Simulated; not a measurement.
```
TaGa3: unfolded bands
1.0
    -1.89500    1.89500    4.47000
     1.89500   -1.89500    4.47000
     1.89500    1.89500   -4.47000
Ta Ga
1 3
Direct
  0.00000 0.00000 0.00000
  0.25000 0.75000 0.50000
  0.75000 0.25000 0.50000
  0.50000 0.50000 0.00000
# method: DFT, r2SCAN, plane-wave PAW, default files, scalar-relativistic
# program: unnamed code
# settings: cutoff 500 eV, 12×12×12 k-mesh, Fermi-Dirac occupations, smearing width 0.05 eV, photon energies (21.2, 150, 1486.7, 5414.7, 8047.8) eV, gaussian fwhm 0.6 eV, lorentzian fwhm at zero 0.2 eV, lorentzian slope 0.03 eV per eV, sample temperature 77 K, light unpolarised, analyser angle 54.7 deg from the beam (unpolarised) or the polarisation (linear), emission gaussian fwhm 0.5 eV, DOS k mesh 18×18×18, DOS method tetrahedron, spectral half width 0.15 eV, supercell matrix ([1, 0, -1], [1, 2, 1], [0, -1, 1]), primitive lattice ([-0.0, 1.895, 2.235], [0.0, -1.895, 2.235], [1.895, 0.0, -2.235]) Å, paw
# cost: 1 run, 54 s in all on 4 threads of Intel Xeon Platinum 8259CL at 2.50GHz (Skylake/Cascade Lake), shared host (the runs of this entry)
# notes: At 1486.7 eV the valence spectrum has its highest listed peaks within 13 eV at 2.5 eV (Ta 5d), 6.3 eV (mixed, Ta 5d leading) and 8.5 eV (mixed, Ga 4s leading), and the deeper Ga 3d line at 15.9 eV is higher still (without the spin–orbit splitting that a measurement shows). Spin–orbit coupling is left out, which matters for the heavy atoms here.
# least gap of the main run, on its meshes and path: under 0.05 eV or none
# weight of the stored levels near the edges (6 eV each way at most) held by levels of under half a state: 66 %, in 7.1 levels a point
# strongest listed peak within 13 eV of the zero, at 1486.7 eV: 2.5 eV binding, mostly Ta 5d
# strongest listed peak within 13 eV of the zero, at 21.2 eV: 2.4 eV binding, mostly Ta 5d
# Ta 5d centre of the filled part: -3.23 eV (4.3 states an atom)
```

[Logs are printed without paths, hosts, clocks, repeated set-up lines and the standing remarks that a program may print on its own settings, such as how far it seeks lower states.]

[Hosts, paths, dates, database ids (printed as entryN), source tags and the programs' standing remarks are cut or masked in the printed files.]

[Maps of the electrostatic potential energy from the program leave out the sawtooth potential of an applied field or a dipole correction, so their vacuum need not be flat; work functions include it.]
